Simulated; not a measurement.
# Screened interactions in CrO2 (P4_2/mnm), part 2 of 2

Aim: U, U′ and J for the Cr d shell of CrO2 (P4_2/mnm).

Non-magnetic PBE, then constrained RPA, plane waves, PAW.

So far. Step 3 (Constrained RPA: Cr d, bands v2 to c8, 4×4×6 mesh …): On the Cr d shell, screening brings the on-site interaction from 17.5 eV down to U = 3.17 eV.

### 4. Constrained RPA: Cr d + anion p, bands v14 to c8, 4×4×6 mesh, medium accuracy

Level of this step: constrained RPA on PBE, plane waves, PAW.

input.yaml

```yaml
crystal:
  lattice:
    - [3.12611908, 2.2105, 2.2105]
    - [3.12611908, -2.2105, -2.2105]
    - [0.0, 2.06263048, -2.06263048]
  atoms:
    - { symbol: Cr, position: [0.0, 0.0, 0.0] }
    - { symbol: Cr, position: [0.5, 0.5, 0.5] }
    - { symbol: O, position: [0.301, 0.301, 0.0] }
    - { symbol: O, position: [0.199, 0.801, 0.5] }
    - { symbol: O, position: [0.699, 0.699, 0.0] }
    - { symbol: O, position: [0.801, 0.199, 0.5] }
kpoints:
  mp_grid: { grid: [8, 8, 12] }
hamiltonian:
  xc: pbe
scf:
  occupations: { method: gaussian, width: 0.08 }
  n_extra_bands: 24
  max_iter: 150
  lower_state_search: "off"
output:
  crpa:
    kmesh: [4, 4, 6]
    target_bands: [v14, c8]
    projections: [{ species: Cr, l: d, shell: 3 }, { species: O, l: p, shell: 2 }]
  local_orbitals:
    kmesh: [8, 8, 12]
    orbitals: [{ species: Cr, l: d, shell: 3 }, { species: O, l: p, shell: 2 }]
    window: { bands: [v14, c8] }
    seedname: lo
```

On the command line:

```console
> dft run input.yaml --threads 8 --pin off --max-ram 14745MiB --backend cpu --events-out ev --progress --plain --runs-dir out
```

Numbers of over 12 decimals in the logs are rounded to 6 here.

Log:

```text
[...]
Crystal: 6 atoms, lattice volume = 57.013 Å³
Basis set: ecut = 420 eV, 1121 PW (Γ)
Bands: 50, of which v1, the nominal top of the filled ones, is band 26 counted from 1 (25 counted from 0)
Symmetry: 16 space group operations
[...]
k-points: 105 of 768
[...]
SCF iter   1: F=—  HF=-9025.542541 eV  |F-HF|=—  |Δ(HF+E_count)|=         —  Δρ=1.07e-2  dr2=4.24e-2  ethr=1.77e-3  ⟨swp⟩=5.1  Hψ=19868  notcnv=0  defer=686
[...]
SCF iter   7: F=-9025.537364 eV  HF=-9025.537364 eV  |F-HF|=7.62e-9  |Δ(HF+E_count)|=   4.76e-7  Δρ=8.43e-6  dr2=2.86e-8  ethr=1.92e-10  ⟨swp⟩=8.9  Hψ=21838  notcnv=0
SCF 1 converged in 7 iterations: F = -9025.537364 eV  dr2 = 2.86e-8
[...]
cRPA screening: q 1/96
cRPA screening: q 2/96
cRPA screening: q 4/96 (q-point 3)
cRPA screening: q 6/96 (q-point 4)
cRPA screening: q 7/96
cRPA screening: q 11/96 (q-point 8)
cRPA screening: q 15/96 (q-point 9)
cRPA screening: q 19/96 (q-point 10)
cRPA screening: q 23/96 (q-point 11)
cRPA screening: q 27/96 (q-point 12)
cRPA screening: q 31/96 (q-point 13)
[...]
cRPA screening: q 91/96 (q-point 61)
cRPA screening: q 92/96 (q-point 62)
cRPA screening: q 94/96 (q-point 63)
cRPA screening: q 96/96 (q-point 64)
SCF converged after 7 iterations
Free energy (F): -9025.537364 eV
[...]
Internal energy: -9025.508793 eV  (E = F + TS)
E sigma→0 (E₀):  -9025.523078 eV
Entropy (-TS):   -0.028572 eV (-4.762 meV/atom)
Fermi energy:    11.058822 eV
[...]
--- Band table (eV; the first three rows and the last of 105) ---
  k-point 0: bands = [... 22 lower, 9.3388, 9.8197, 10.2822, 10.5220, 10.6590, 10.6590, 10.6620, 12.6949, ... 20 higher]
  k-point 1: bands = [... 22 lower, 9.0933, 9.7751, 10.5031, 10.5801, 10.6272, 10.8589, 10.8589, 12.7987, ... 20 higher]
  k-point 2: bands = [... 22 lower, 8.5727, 9.5647, 10.6106, 10.6899, 10.8525, 11.2435, 11.2435, 12.6755, ... 20 higher]
  k-point 104: bands = [... 22 lower, 9.0252, 9.0252, 11.2152, 11.2152, 11.2528, 11.2528, 11.5690, 11.5690, ... 20 higher]
[...]
χ-basis size per q: N_G = 197..216
[...]
screened: U = 12.5345 eV, U' = 11.1961 eV, J = 0.6645 eV
      screened, to within: U = 1.6e-2 eV, U' = 1.6e-2 eV, J = 8.6e-4 eV
      bare: V = 22.3009 eV, V' = 20.6845 eV, J = 0.7946 eV
[...]
screened: U = 12.5320 eV, U' = 11.1967 eV, J = 0.6651 eV
      screened, to within: U = 1.6e-2 eV, U' = 1.6e-2 eV, J = 8.6e-4 eV
      bare: V = 22.2864 eV, V' = 20.6881 eV, J = 0.7983 eV
    Site 2, 2P, 3 of 3 p orbitals (Wannier functions 11, 12, 13; wannier90's mr 1, 2, 3):
      screened: U = 10.4965 eV, U' = 8.8848 eV, J = 0.8075 eV
      screened, to within: U = 1.2e-2 eV, U' = 1.2e-2 eV, J = 1.2e-3 eV
      bare: V = 20.4786 eV, V' = 18.4812 eV, J = 1.0007 eV
    Site 3, 2P, 3 of 3 p orbitals (Wannier functions 14, 15, 16; wannier90's mr 1, 2, 3):
      screened: U = 10.4931 eV, U' = 8.8864 eV, J = 0.8092 eV
      screened, to within: U = 1.2e-2 eV, U' = 1.2e-2 eV, J = 1.2e-3 eV
      bare: V = 20.4764 eV, V' = 18.4823 eV, J = 1.0018 eV
    Site 4, 2P, 3 of 3 p orbitals (Wannier functions 17, 18, 19; wannier90's mr 1, 2, 3):
      screened: U = 10.4965 eV, U' = 8.8848 eV, J = 0.8075 eV
      screened, to within: U = 1.2e-2 eV, U' = 1.2e-2 eV, J = 1.2e-3 eV
      bare: V = 20.4786 eV, V' = 18.4812 eV, J = 1.0007 eV
    Site 5, 2P, 3 of 3 p orbitals (Wannier functions 20, 21, 22; wannier90's mr 1, 2, 3):
      screened: U = 10.4931 eV, U' = 8.8864 eV, J = 0.8092 eV
      screened, to within: U = 1.2e-2 eV, U' = 1.2e-2 eV, J = 1.2e-3 eV
      bare: V = 20.4764 eV, V' = 18.4823 eV, J = 1.0018 eV
[...]
```

Elapsed: 15 min, on 8 threads of Arm Neoverse V2, shared host; peak memory 1.1 GiB; 1.9 h of CPU time.

Numbers from this step:

- U: 12.53 eV
- U prime (inter-orbital): 11.20 eV
- J: 0.6645 eV
- bare V: 22.30 eV
- bare J: 0.7946 eV
- stated bound on U: 0.01538 eV
- U over bare V: 0.5621
- electrons in the window: 28.00
- head of the constrained inverse dielectric matrix: 0.5080
- least eigenvalue of the projection's overlap: 0.7914
- target functions: 22
- bands in the sums: 68
- r.m.s. miss of the model bands: 7.65e-5 eV
- width of the target bands: 12.76 eV
- weight of the projected orbitals in the window: 0.9621

On the Cr d shell, screening brings the on-site interaction from 22.3 eV down to U = 12.53 eV.

Kanamori averages over each shell's functions. Crpa shells, by row:

| site | element | shell | orbitals | U (eV) | U' (eV) | J (eV) | bare V (eV) | bare V' (eV) | bare J (eV) | bound on U (eV) |
| --- | --- | --- | --- | --- | --- | --- | --- | --- | --- | --- |
| 1 | Cr | 3D | 5 | 12.53 | 11.2 | 0.6645 | 22.3 | 20.68 | 0.7946 | 0.01538 |
| 2 | Cr | 3D | 5 | 12.53 | 11.2 | 0.6651 | 22.29 | 20.69 | 0.7983 | 0.01537 |
| 3 | O | 2P | 3 | 10.5 | 8.885 | 0.8075 | 20.48 | 18.48 | 1.001 | 0.01197 |
| 4 | O | 2P | 3 | 10.49 | 8.886 | 0.8092 | 20.48 | 18.48 | 1.002 | 0.01194 |
| 5 | O | 2P | 3 | 10.5 | 8.885 | 0.8075 | 20.48 | 18.48 | 1.001 | 0.01197 |
| 6 | O | 2P | 3 | 10.49 | 8.886 | 0.8092 | 20.48 | 18.48 | 1.002 | 0.01194 |

Projected local orbitals of the target window. Electronic bands along the path, in eV, zero at the Fermi level; # counts the bands kept:

| point | #11 | #12 | #13 | #14 | #15 | #16 | #17 | #18 |
| --- | --- | --- | --- | --- | --- | --- | --- | --- |
| Γ | -1.72 | -1.24 | -0.78 | -0.54 | -0.40 | -0.40 | -0.40 | 1.64 |
| halfway | -2.17 | -1.50 | -0.46 | -0.17 | -0.12 | 0.05 | 0.12 | 1.51 |
| X | -2.06 | -2.06 | -0.12 | -0.12 | 0.29 | 0.29 | 0.87 | 0.87 |
| halfway | -2.54 | -2.54 | -0.35 | -0.35 | -0.04 | -0.04 | 1.09 | 1.09 |
| M | -2.60 | -2.60 | -0.74 | -0.74 | -0.38 | -0.38 | 1.26 | 1.26 |
| halfway | -2.59 | -1.76 | -0.71 | -0.39 | -0.09 | 0.30 | 0.55 | 1.44 |
| Γ | -1.72 | -1.24 | -0.78 | -0.54 | -0.40 | -0.40 | -0.40 | 1.64 |
| halfway | -3.06 | -1.95 | -0.33 | -0.27 | 0.08 | 0.56 | 0.56 | 1.42 |
| Z | -3.01 | -3.01 | 0.13 | 0.13 | 0.52 | 0.52 | 1.12 | 1.12 |
| halfway | -3.14 | -3.14 | -0.01 | -0.01 | 0.14 | 0.14 | 1.24 | 1.24 |
| R | -2.39 | -2.39 | -0.69 | -0.69 | 0.14 | 0.14 | 1.32 | 1.32 |
| halfway | -2.23 | -2.23 | -0.39 | -0.39 | 0.15 | 0.15 | 1.06 | 1.06 |
| A | -2.03 | -2.03 | 0.16 | 0.16 | 0.19 | 0.19 | 0.51 | 0.51 |
| halfway | -3.01 | -2.65 | -0.38 | 0.14 | 0.14 | 0.36 | 0.67 | 1.40 |
| Z | -3.01 | -3.01 | 0.13 | 0.13 | 0.52 | 0.52 | 1.12 | 1.12 |
| jump to X | -2.06 | -2.06 | -0.12 | -0.12 | 0.29 | 0.29 | 0.87 | 0.87 |
| halfway | -2.25 | -2.25 | -0.14 | -0.14 | 0.44 | 0.44 | 0.98 | 0.98 |
| R | -2.39 | -2.39 | -0.69 | -0.69 | 0.14 | 0.14 | 1.32 | 1.32 |
| jump to M | -2.60 | -2.60 | -0.74 | -0.74 | -0.38 | -0.38 | 1.26 | 1.26 |
| halfway | -2.89 | -2.89 | -0.12 | -0.12 | 0.15 | 0.15 | 0.79 | 0.79 |
| A | -2.03 | -2.03 | 0.16 | 0.16 | 0.19 | 0.19 | 0.51 | 0.51 |

The same for Kohn-Sham, solved directly:

| point | #11 | #12 | #13 | #14 | #15 | #16 | #17 | #18 |
| --- | --- | --- | --- | --- | --- | --- | --- | --- |
| Γ | -1.72 | -1.24 | -0.78 | -0.54 | -0.40 | -0.40 | -0.40 | 1.64 |
| X | -2.06 | -2.06 | -0.12 | -0.12 | 0.29 | 0.29 | 0.87 | 0.87 |
| M | -2.60 | -2.60 | -0.74 | -0.74 | -0.38 | -0.38 | 1.26 | 1.26 |
| Γ | -1.72 | -1.24 | -0.78 | -0.54 | -0.40 | -0.40 | -0.40 | 1.64 |
| Z | -3.01 | -3.01 | 0.13 | 0.13 | 0.52 | 0.52 | 1.12 | 1.12 |
| R | -2.39 | -2.39 | -0.69 | -0.69 | 0.14 | 0.14 | 1.32 | 1.32 |
| A | -2.03 | -2.03 | 0.16 | 0.16 | 0.19 | 0.19 | 0.51 | 0.51 |
| Z | -3.01 | -3.01 | 0.13 | 0.13 | 0.52 | 0.52 | 1.12 | 1.12 |
| X | -2.06 | -2.06 | -0.12 | -0.12 | 0.29 | 0.29 | 0.87 | 0.87 |
| R | -2.39 | -2.39 | -0.69 | -0.69 | 0.14 | 0.14 | 1.32 | 1.32 |
| M | -2.60 | -2.60 | -0.74 | -0.74 | -0.38 | -0.38 | 1.26 | 1.26 |
| A | -2.03 | -2.03 | 0.16 | 0.16 | 0.19 | 0.19 | 0.51 | 0.51 |

Onsite levels, by row:

| orbital | level less Fermi level (eV) |
| --- | --- |
| Cr1 dz2 | 0.4546 |
| Cr1 dxz | -0.7658 |
| Cr1 dyz | -0.8178 |
| Cr1 dx2-y2 | 0.5217 |
| Cr1 dxy | -0.7658 |
| Cr2 dz2 | -0.7642 |
| Cr2 dxz | -0.1304 |
| Cr2 dyz | 0.2458 |
| Cr2 dx2-y2 | -0.5936 |
| Cr2 dxy | -0.1304 |
| O3 pz | -2.979 |
| O3 px | -3.598 |
| O3 py | -2.979 |
| O4 pz | -3.448 |
| O4 px | -2.658 |
| O4 py | -3.448 |
| O5 pz | -2.979 |
| O5 px | -3.598 |
| O5 py | -2.979 |
| O6 pz | -3.448 |
| O6 px | -2.658 |
| O6 py | -3.448 |

Largest distinct elements between sites. Hoppings, by row:

| from | to | cell | distance (Å) | t (eV) |
| --- | --- | --- | --- | --- |
| Cr1 dz2 | O6 pz | -1 0 0 | 1.917 | -2.166 |
| Cr1 dx2-y2 | O3 px | 0 0 0 | 1.882 | 2 |
| Cr1 dx2-y2 | O6 py | -1 0 -1 | 1.917 | 1.901 |
| O6 pz | Cr2 dyz | 0 0 0 | 1.882 | 1.44 |
| Cr1 dxz | O5 pz | -1 -1 0 | 1.882 | 1.184 |
| Cr1 dz2 | O5 px | -1 -1 0 | 1.882 | 1.155 |
| Cr2 dxy | O3 pz | 0 0 1 | 1.917 | 1.11 |
| O4 py | Cr2 dz2 | 0 0 0 | 1.882 | -1.11 |
| Cr1 dxz | O4 px | 0 -1 -1 | 1.917 | -1.109 |
| Cr2 dyz | O5 px | 0 0 1 | 1.917 | -1.103 |
| Cr2 dx2-y2 | O6 pz | 0 0 0 | 1.882 | -1.087 |
| Cr1 dyz | O4 pz | 0 -1 0 | 1.917 | -1.077 |

### 5. The windows together

Times are wall times on 8 threads of Arm Neoverse V2, shared host, good to a factor of about two.

| target | bands | functions | width (eV) | bare V (eV) | U (eV) | U′ (eV) | J (eV) | U/V | time |
| --- | --- | --- | --- | --- | --- | --- | --- | --- | --- |
| Cr d | v2–c8 | 10 | 5.71 | 17.51 | 3.17 | 2.28 | 0.42 | 0.18 | 8.1 min |
| Cr d + anion p | v14–c8 | 22 | 12.76 | 22.30 | 12.53 | 11.20 | 0.66 | 0.56 | 15 min |

### 6. Results

```json
{
 "Cr d": "U 3.17 eV, U′ 2.28 eV, J 0.42 eV, bare V 17.5 eV",
 "Cr d + anion p": "U 12.53 eV, U′ 11.20 eV, J 0.66 eV, bare V 22.3 eV",
 "method": "constrained RPA on non-magnetic PBE, 4×4×6 mesh, static; search for lower states off"
}
```

What this shows: For Cr d, screening cuts the on-site interaction from 17.51 eV to 3.17 eV (18 %), while J goes only from 0.57 eV to 0.42 eV: the monopole is screened far more than the multipoles. U − 2J differs from U′ by +0.04 eV, so the Kanamori relation holds well. U is 0.55 times the width of the target bands. With the window Cr d + anion p U becomes 12.53 eV and the bare V 22.30 eV, so U/V goes from 0.18 to 0.56. The parent state is non-magnetic and the interaction static (zero frequency); U depends on the window and the orbitals, so it belongs to this model alone. The bands cross the Fermi level under this constraint, which need not be the crystal's state: magnetic order, correlation or a lattice distortion may open a gap. A window that holds the anion p bands defines a model with explicit ligands; its U belongs to that model and is not the U of DFT+U.

[Paths, hosts, dates, memory and timing lines, banners, echoed tables and standing remarks are left out of the program output.]

[Logs are printed without paths, hosts, clocks, repeated set-up lines and the standing remarks that a program may print on its own settings, such as how far it seeks lower states.]

[Runs of the session that timed out or met a known fault of the program may be left out.]

[Hosts, paths, dates, database ids (printed as entryN), source tags and the programs' standing remarks are cut or masked in the printed files.]
